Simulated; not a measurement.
## Te2Mo (P6_3/mmc): from the cell to its phonons

Task: relax Te2Mo (P6_3/mmc), then find its harmonic phonons.

Calculated with an electronic-structure code; DFT PBE, scalar-relativistic, plane waves, PAW; PAW set soft_1.

**What experiment says.**

“MBE growth of 2H-MoTe2 and 1T'-MoTe2 on 3D substrates” (2017, arxiv:1705.00651) quotes from earlier work for MoTe2, 2H (bulk crystal, literature): lattice constant a 3.52085 Å [literature value quoted for comparison]; lattice constant c 13.9664 Å [literature value quoted for comparison].

“Surface transport and band gap structure of exfoliated 2H-MoTe2 crystals” (2014, arxiv:1407.1219) reports for MoTe2, 2H (alpha), by scanning tunneling spectroscopy (um-thick flakes cleaved in ultrahigh vacuum, 77 K): band gap (smallest (indirect) quasiparticle gap from STS band onsets) 0.96 ± 0.02 eV [Surface tunneling gap from averaged dI/dV curve, with band onsets linearly extrapolated …].

This is a report of a sequence of runs, with most program output left out.

In doubt: the program warns that the response may not be converged on this k-mesh (step 5), which bears on the force constants and all frequencies.

**1. Starting point**

It takes space group P6_3/mmc (No. 194, hexagonal). Conventional cell: a = 3.518 Å, b = 3.518 Å, c = 13.974 Å, α = 90.00°, β = 90.00°, γ = 120.00°. Nearest to Te lie 3 Mo at 2.72 Å. Nearest to Mo lie 6 Te at 2.72 Å. Farther neighbours and most contacts between anions are not listed.

**2. Bringing the structure to rest**

Harmonic phonons are second derivatives at a point where the forces vanish, and they are wanted at zero stress, so atoms and cell are relaxed first.

Input file input.yaml:

```yaml
crystal:
  lattice:
    - [3.5182, 0.0, 0.0]
    - [-1.7591, 3.0468505756, 0.0]
    - [0.0, 0.0, 13.9736]
  atoms:
    - { symbol: Te, position: [0.3333333333, 0.6666666667, 0.621] }
    - { symbol: Te, position: [0.6666666667, 0.3333333333, 0.121] }
    - { symbol: Te, position: [0.3333333333, 0.6666666667, 0.879] }
    - { symbol: Te, position: [0.6666666667, 0.3333333333, 0.379] }
    - { symbol: Mo, position: [0.3333333333, 0.6666666667, 0.25] }
    - { symbol: Mo, position: [0.6666666667, 0.3333333333, 0.75] }
kpoints:
  mp_grid: { grid: [9, 9, 2] }
hamiltonian:
  xc: pbe
  pseudopotentials: { kind: paw, paw: { folder: soft_1 } }
scf:
  occupations: { method: gaussian, width: 0.02 }
output:
  forces: true
  stress: true
  eigenvalues: true
relax:
  adjacent_minimum: "off"
  f_tol: 0.005
  max_steps: 80
  cell: { stress_tol: 0.05 }
```

On the command line:

```
> dft run input.yaml --threads 4 --pin off --max-ram 8192MiB --backend cpu --events-out ev --progress --plain --runs-dir out
```

The job ended after 92 s (4 threads of Intel Xeon at 2.50GHz (Skylake/Cascade Lake), shared host; peak memory 0.63 GiB; 3.9 min of CPU time).

Step by step:

```csv
step,energy less that of the first step (eV),largest force component (eV/Å),pressure (GPa),volume (Å³)
1,0.0000,0.1737,2.93,149.79
2,0.0125,0.1610,-2.66,169.05
3,-0.0621,0.0648,0.24,156.79
4,-0.0774,0.0048,0.15,160.51
5,-0.0824,0.0750,-0.09,162.67
6,-0.0858,0.0074,0.04,166.25
7,-0.0858,0.0008,0.00,167.07
8,-0.0858,0.0002,0.00,167.39
9,-0.0890,0.0003,0.00,167.39
```

The log counts 1 steps on a newly chosen plane-wave basis, not all of them marked here; energy and pressure can jump at such steps. Relaxation step 2 was tried and not accepted.

The run keeps the 24 symmetry operations that it works with, so distortions that break them were not tested.

```csv
"conventional cell, symmetrised",before,after,change
a (Å),3.518,3.557,+1.1 %
b (Å),3.518,3.557,+1.1 %
c (Å),13.974,15.277,+9.3 %
volume (Å³/atom),24.96,27.90,+11.8 %
```

The atoms that moved most (Å, as changes of fractional coordinates times the final cell):

```csv
atom,dx,dy,dz,length
Te2,0.000,0.000,0.163,0.163
Te1,0.000,0.000,0.163,0.163
Te4,0.000,0.000,-0.163,0.163
Te3,0.000,0.000,-0.163,0.163
```

Final coordinates:

```xyz
6
Lattice="3.5570 0.0000 0.0000 -1.7785 3.0804 0.0000 0.0000 0.0000 15.2774" Properties=species:S:1:pos:R:3 pbc="T T T"
Te    0.0000    2.0536    9.6501
Te    1.7785    1.0268    2.0114
Te    0.0000    2.0536   13.2660
Te    1.7785    1.0268    5.6273
Mo    0.0000    2.0536    3.8193
Mo    1.7785    1.0268   11.4580
```

Numbers from this step:

```
pressure           : 0.001245 GPa
gap on the k-mesh  : 1.030 eV
volume per atom    : 27.90 Å³
direct gap on mesh : 1.030 eV
```

In this step the volume went from 24.96 to 27.90 Å³/atom.

**3. Bringing the structure to rest**

The relaxation is repeated from its end on the same settings, as a check that it has come to rest.

input.yaml, the sections that differ from step 2:

```yaml
crystal:
  lattice:
    - [3.5569774276, 0.0, 0.0]
    - [-1.7784887138, 3.080432813, 0.0]
    - [0.0, 0.0, 15.2773966278]
  atoms:
    - { symbol: Te, position: [0.3333333333, 0.6666666667, 0.6316580368] }
    - { symbol: Te, position: [0.6666666667, 0.3333333333, 0.1316580368] }
    - { symbol: Te, position: [0.3333333333, 0.6666666667, 0.8683419632] }
    - { symbol: Te, position: [0.6666666667, 0.3333333333, 0.3683419632] }
    - { symbol: Mo, position: [0.3333333333, 0.6666666667, 0.25] }
    - { symbol: Mo, position: [0.6666666667, 0.3333333333, 0.75] }
output:
  forces: true
  stress: true
  eigenvalues: true
  write_density: true
  write_potential: true
  elf: true
  volumetric_format: npy
# kpoints, hamiltonian, scf, relax: as in step 2
```

Elapsed: 22 s, on 4 threads; peak memory 0.64 GiB; 60 s of CPU time.

Little changed from the start: no atom moved by 0.005 Å and no cell edge by 0.1 %.

This step gave:

| Quantity | Value |
| --- | --- |
| pressure | 0.001249 GPa |

In this step the volume went from 27.90 to 27.90 Å³/atom.

**4. Tight relaxation**

Phonons need a cell at rest on their own settings, so the relaxation is repeated with tight tolerances on forces and stress on the k mesh and occupations of the first response run.

input.yaml: that of step 3 with these lines changed.

```diff
@@ -18,3 +18,3 @@
 scf:
-  occupations: { method: gaussian, width: 0.02 }
+  occupations: { method: fixed }
 output:
@@ -23,10 +23,6 @@
   eigenvalues: true
-  write_density: true
-  write_potential: true
-  elf: true
-  volumetric_format: npy
 relax:
   adjacent_minimum: "off"
-  f_tol: 0.005
-  max_steps: 80
-  cell: { stress_tol: 0.05 }
+  f_tol: 0.001
+  max_steps: 60
+  cell: { stress_tol: 0.01 }
```

It took 57 s on 4 threads; peak memory 0.64 GiB; 2.6 min of CPU time.

Step by step:

```csv
step,energy less that of the first step (eV),largest force component (eV/Å),pressure (GPa),volume (Å³)
1,0.0000,0.0003,0.00,167.39
2,0.0000,0.0004,0.01,167.45
3,0.0001,0.0028,0.01,167.96
4,0.0001,0.0175,-0.07,168.05
5,0.0001,0.0000,0.00,168.01
6,-0.0001,0.0001,0.00,168.01
```

The log counts 1 steps on a newly chosen plane-wave basis, not all of them marked here; energy and pressure can jump at such steps. Relaxation step 4 was tried and not accepted.

Forces are held to the 24 operations that the run works with; a distortion that breaks them can't arise in this run.

```csv
"conventional cell, symmetrised",before,after,change
a (Å),3.557,3.557,-0.0 %
b (Å),3.557,3.557,-0.0 %
c (Å),15.277,15.336,+0.4 %
volume (Å³/atom),27.90,28.00,+0.4 %
```

The relaxed structure:

```xyz
6
Lattice="3.5566 0.0000 0.0000 -1.7783 3.0801 0.0000 0.0000 0.0000 15.3363" Properties=species:S:1:pos:R:3 pbc="T T T"
Te    0.0000    2.0534    9.6941
Te    1.7783    1.0267    2.0260
Te    0.0000    2.0534   13.3103
Te    1.7783    1.0267    5.6422
Mo    0.0000    2.0534    3.8341
Mo    1.7783    1.0267   11.5022
```

This step gave:

| Property | Result |
| --- | --- |
| pressure | 1.55e-4 GPa |
| gap on the k-mesh | 1.032 eV |
| volume per atom | 28.00 Å³ |
| direct gap on mesh | 1.032 eV |

The largest force component left is 0.051 meV/Å and the pressure is 0.000 GPa, within the tolerances set. The cell now holds 28.00 Å³/atom.

**5. Zone-centre response**

The zone centre comes first: it holds the modes that light can see, as far as symmetry allows. The response to a homogeneous field gives the Born charges and the dielectric tensor.

Input file input.yaml:

```yaml
crystal:
  lattice:
    - [3.5566440641, 0.0, 0.0]
    - [-1.7783220321, 3.0801441118, 0.0]
    - [0.0, 0.0, 15.3363111474]
  atoms:
    - { symbol: Te, position: [0.3333333333, 0.6666666667, 0.6321032567] }
    - { symbol: Te, position: [0.6666666667, 0.3333333333, 0.1321032567] }
    - { symbol: Te, position: [0.3333333333, 0.6666666667, 0.8678967433] }
    - { symbol: Te, position: [0.6666666667, 0.3333333333, 0.3678967433] }
    - { symbol: Mo, position: [0.3333333333, 0.6666666667, 0.25] }
    - { symbol: Mo, position: [0.6666666667, 0.3333333333, 0.75] }
kpoints:
  mp_grid: { grid: [9, 9, 2] }
hamiltonian:
  xc: pbe
  pseudopotentials: { kind: paw, paw: { folder: soft_1 } }
scf:
  occupations: { method: fixed }
output:
  eigenvalues: true
phonons:
  method: dfpt
  dielectric: true
  rigid_motions: translations
```

Elapsed: 6.4 min, on 4 threads; peak memory 2.1 GiB; 17 min of CPU time.

This step gave:

* sum-rule residual before enforcement: 1.47e-4 eV/Å²
* miss of the charge sum rule: 0.01691 e
* estimated error of the dielectric tensor: 0.1133
* estimated error of the Born charges: 0.02702 e
* point group: 6/mmm
* highest optical mode at the zone centre (no LO-TO term): 283.4 cm⁻¹
* lowest optical zone-centre mode: 10.66 cm⁻¹
* mean high-frequency dielectric constant: 14.33
* largest Born charge (third of the trace): -2.454 e
* mean static dielectric constant: 15.45
* top of the zone-centre spectrum with the field: 283.4 cm⁻¹

Without the LO-TO term. Patterns of degenerate modes are one choice out of their space. The modes at Γ (shares of kinetic energy by element, %):

```csv
mode,frequency (cm⁻¹),symmetry,Te %,Mo %
1,0.0,acoustic,73,27
2,0.0,acoustic,73,27
3,0.0,acoustic,73,27
4,10.7,E2g,73,27
5,10.7,E2g,73,27
6,11.0,B1g,73,27
7,113.9,E2u,100,0
8,113.9,E2u,100,0
9,114.2,E1g,100,0
10,114.2,E1g,100,0
11,167.7,B2u,100,0
12,167.8,A1g,100,0
13,229.1,E1u,27,73
14,229.1,E1u,27,73
15,229.2,E2g,27,73
16,229.2,E2g,27,73
17,281.1,A2u,27,73
18,283.4,B1g,27,73
```

Displacements in mode 8 (113.9 cm⁻¹), the largest set to 1:
```
Te1  0.02  1.00  0.00
Te2 -0.02 -1.00  0.00
Te3 -0.02 -1.00  0.00
Te4  0.02  1.00  0.00
Mo5  0.00  0.00  0.00
Mo6  0.00  0.00  0.00
```

Displacements in mode 18 (283.4 cm⁻¹), the largest set to 1:
```
Te1  0.00  0.00  0.37
Te2  0.00  0.00 -0.37
Te3  0.00  0.00  0.37
Te4  0.00  0.00 -0.37
Mo5  0.00  0.00  1.00
Mo6  0.00  0.00 -1.00
```

Optical modes at the zone centre, without and with the macroscopic field of the longitudinal modes; each column is sorted by frequency, so a row need not hold one and the same mode. Modes with and without the field, by row:

```csv
rank among optical modes,no field (cm⁻¹),"q along (1, 0, 0) (cm⁻¹)","q along (0, 0, 1) (cm⁻¹)"
1,10.7,10.7,10.7
2,10.7,10.7,10.7
3,11,11,11
4,113.9,113.9,113.9
5,113.9,113.9,113.9
6,114.2,114.2,114.2
7,114.2,114.2,114.2
8,167.7,167.7,167.7
9,167.8,167.8,167.8
10,229.1,229.1,229.1
11,229.1,229.2,229.1
12,229.2,229.2,229.2
13,229.2,239.1,229.2
14,281.1,281.1,283.4
15,283.4,283.4,283.4
```

Born charge (rows field, columns displacement) (e), principal values of the symmetric part by kind of site:

```csv
atom,atoms with these values,low,middle,high,mean
Te1,4,0.49,1.59,1.59,1.23
Mo5,2,-3.19,-3.19,-0.99,-2.45
```

In full for Mo5:

```
-3.19  0.00  0.00
 0.00 -3.19  0.00
 0.00  0.00 -0.99
```

High-frequency dielectric tensor:

```
18.32  0.00  0.00
 0.00 18.32  0.00
 0.00  0.00  6.35
```

Static dielectric tensor (ions relaxed, fixed cell):

```
19.94  0.00  0.00
 0.00 19.94  0.00
 0.00  0.00  6.46
```

Transverse modes. Lines of the infrared spectrum (strongest = 100):

```csv
position (cm⁻¹),lines merged,relative intensity
11,2,0.0
114,2,0.0
168,2,0.0
229,2,100
281,1,4.8
283,1,0.0
```

Before it was imposed, the acoustic sum rule was missed by 1.5e-4 eV/Å² and the charge sum rule by 0.017 e. Small misses are needed for a sound result but don't prove that mesh and cutoff are converged. The lowest optical mode is real, 10.7 cm⁻¹.

The log warns of the k mesh: “the force constants stand on the 9×9×2 k-mesh, whose period is 13.36 times the interband length at k = (0.3333, 0.3333, 0.0000), direct gap 1.032 eV, under 14: take them and everything formed from them as unconverged”.

**6. The dispersion**

The mesh has a single point along some directions, so zone-edge points there are not solved. Linear response on a 3×3×1 q mesh gives force constants as far as a supercell of that size would, and the tensors from the zone-centre run are typed in so that the long-range dipole term is interpolated apart.

input.yaml, the sections that differ from step 5:

```yaml
phonons:
  method: dfpt
  qmesh: [3, 3, 1]
  temperatures: { t_max: 1000, t_step: 50 }
  qpath:
    path:
      - [[0.0, 0.0, 0.0], [0.5, 0.0, 0.0], [0.33333333, 0.33333333, 0.0], [0.0, 0.0, 0.0], [0.0, 0.0, 0.5], [0.5, 0.0, 0.5], [0.33333333, 0.33333333, 0.5], [0.0, 0.0, 0.5]]
      - [[0.5, 0.0, 0.5], [0.5, 0.0, 0.0]]
      - [[0.33333333, 0.33333333, 0.5], [0.33333333, 0.33333333, 0.0]]
    npoints: 10
  non_analytic_term:
    high_frequency_dielectric_tensor: [[18.3191, 0.0, 0.0], [0.0, 18.3191, 0.0], [0.0, 0.0, 6.3546]]
    born_effective_charges:
      - { species: Te, tensor: [[1.5936, 0.0, 0.0], [0.0, 1.5936, 0.0], [0.0, 0.0, 0.4945]] }
      - { species: Te, tensor: [[1.5936, 0.0, 0.0], [0.0, 1.5936, 0.0], [0.0, 0.0, 0.4945]] }
      - { species: Te, tensor: [[1.5936, 0.0, 0.0], [0.0, 1.5936, 0.0], [0.0, 0.0, 0.4945]] }
      - { species: Te, tensor: [[1.5936, 0.0, 0.0], [0.0, 1.5936, 0.0], [0.0, 0.0, 0.4945]] }
      - { species: Mo, tensor: [[-3.1872, 0.0, 0.0], [0.0, -3.1872, 0.0], [0.0, 0.0, -0.9889]] }
      - { species: Mo, tensor: [[-3.1872, 0.0, 0.0], [0.0, -3.1872, 0.0], [0.0, 0.0, -0.9889]] }
    source: "zone-centre run at this cell"
# crystal, kpoints, hamiltonian, scf, output: as in step 5
```

Run time: 8.2 min. Hardware: 4 threads; peak memory 2.2 GiB; 29 min of CPU time.

This step gave:

* sum-rule residual before enforcement: 1.15e-4 eV/Å²
* lowest frequency on the path: 0 cm⁻¹
* highest frequency on the path or at a solved wavevector: 283.4 cm⁻¹
* mean frequency: 152.3 cm⁻¹
* Debye temperature (second moment): 311 K
* logarithmic mean frequency: 133.8 cm⁻¹
* lowest mode on the q mesh (acoustic modes at Γ apart): 10.66 cm⁻¹
* zero-point energy per atom: 28.32 meV
* heat capacity at 300 K: 23.67 J/(mol atoms K)
* vibrational entropy at 300 K: 36.66 J/(mol atoms K)
* edges of the widest gap between branches, on path and mesh: 167.8, 215.1 cm⁻¹

Frequencies (cm⁻¹) solved at each irreducible wavevector; negative means imaginary. Frequencies by wavevector, by row:

```csv
q in reciprocal lattice units,star,mode 1,mode 2,mode 3,mode 4,mode 16,mode 17,mode 18
0 0 0,1,0,0,0,10.7,229.2,281.1,283.4
0 0.3333 0,6,66.2,67.1,72.8,75.3,234.9,257,257.2
0.3333 0.3333 0,2,62,62,101.6,101.6,243.3,246,246.3
```

(Continued in part 2 of 2.)

[Logs are printed without paths, hosts, clocks, repeated set-up lines and the standing remarks that a program may print on its own settings, such as how far it seeks lower states.]

[Hosts, paths, dates, database ids (printed as entryN), source tags and the programs' standing remarks are cut or masked in the printed files.]
